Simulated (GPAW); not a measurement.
# Calculated records

```json
{"subject": "AlAs (P6_3mc): one start, several treatments of the self-energy", "lattice_ang": [[4.0024, -0.0, 0.0], [-2.0012, 3.4662, 0.0], [0.0, 0.0, 6.5778]], "atoms": [["Al", 0.3333, 0.6667, 0.0007], ["Al", 0.6667, 0.3333, 0.5007], ["As", 0.3333, 0.6667, 0.3753], ["As", 0.6667, 0.3333, 0.8753]], "method": "DFT, LDA, plane waves, PAW (and 3 further levels or steps)", "program": "GPAW 26.7.0", "settings_of_one_run": "cutoff 450 eV, GPAW PAW setups 1.2.1 data release, 3×3×2 k-mesh, nbands 429", "cost": "6 runs, 5.9 min in all on 4 MPI ranks of Arm Neoverse N1, shared host (the runs of this entry)", "notes": "The cell and positions are those that the Materials Project relaxed with its own functionals (PBE, PBE+U or r2SCAN), kept fixed. This is not the form that AlAs usually takes at ambient conditions. Limits: no spin-orbit coupling. Bands and cutoff are finite, so the gap is not at the basis limit. The miss can reach some tenths of an eV and take either sign; the mesh is an error of its own. The 3×3×2 mesh is coarse for this cell, which bears on the long-range parts of exchange and screening.", "results": {"g0w0_godby_needs_plasmon_pole": "2.534 eV", "one_shot_hse06": "2.595 eV", "g0w0_extrapolated_in_the_cutoff": "2.660 eV", "one_shot_hartree_fock": "8.101 eV", "g0w0_full_frequency_hilbert_transform": "2.566 eV", "known_limits": "not at the basis limit; no spin-orbit coupling; coarse k mesh"}}
```

[Paths, hosts, dates, memory and timing lines, banners, echoed tables and standing remarks are left out of the program output.]

[Logs are printed without paths, hosts, clocks, repeated set-up lines and the standing remarks that a program may print on its own settings, such as how far it seeks lower states.]

[Runs of the session that timed out or met a known fault of the program may be left out.]

[Hosts, paths, dates, database ids (printed as entryN), source tags and the programs' standing remarks are cut or masked in the printed files.]
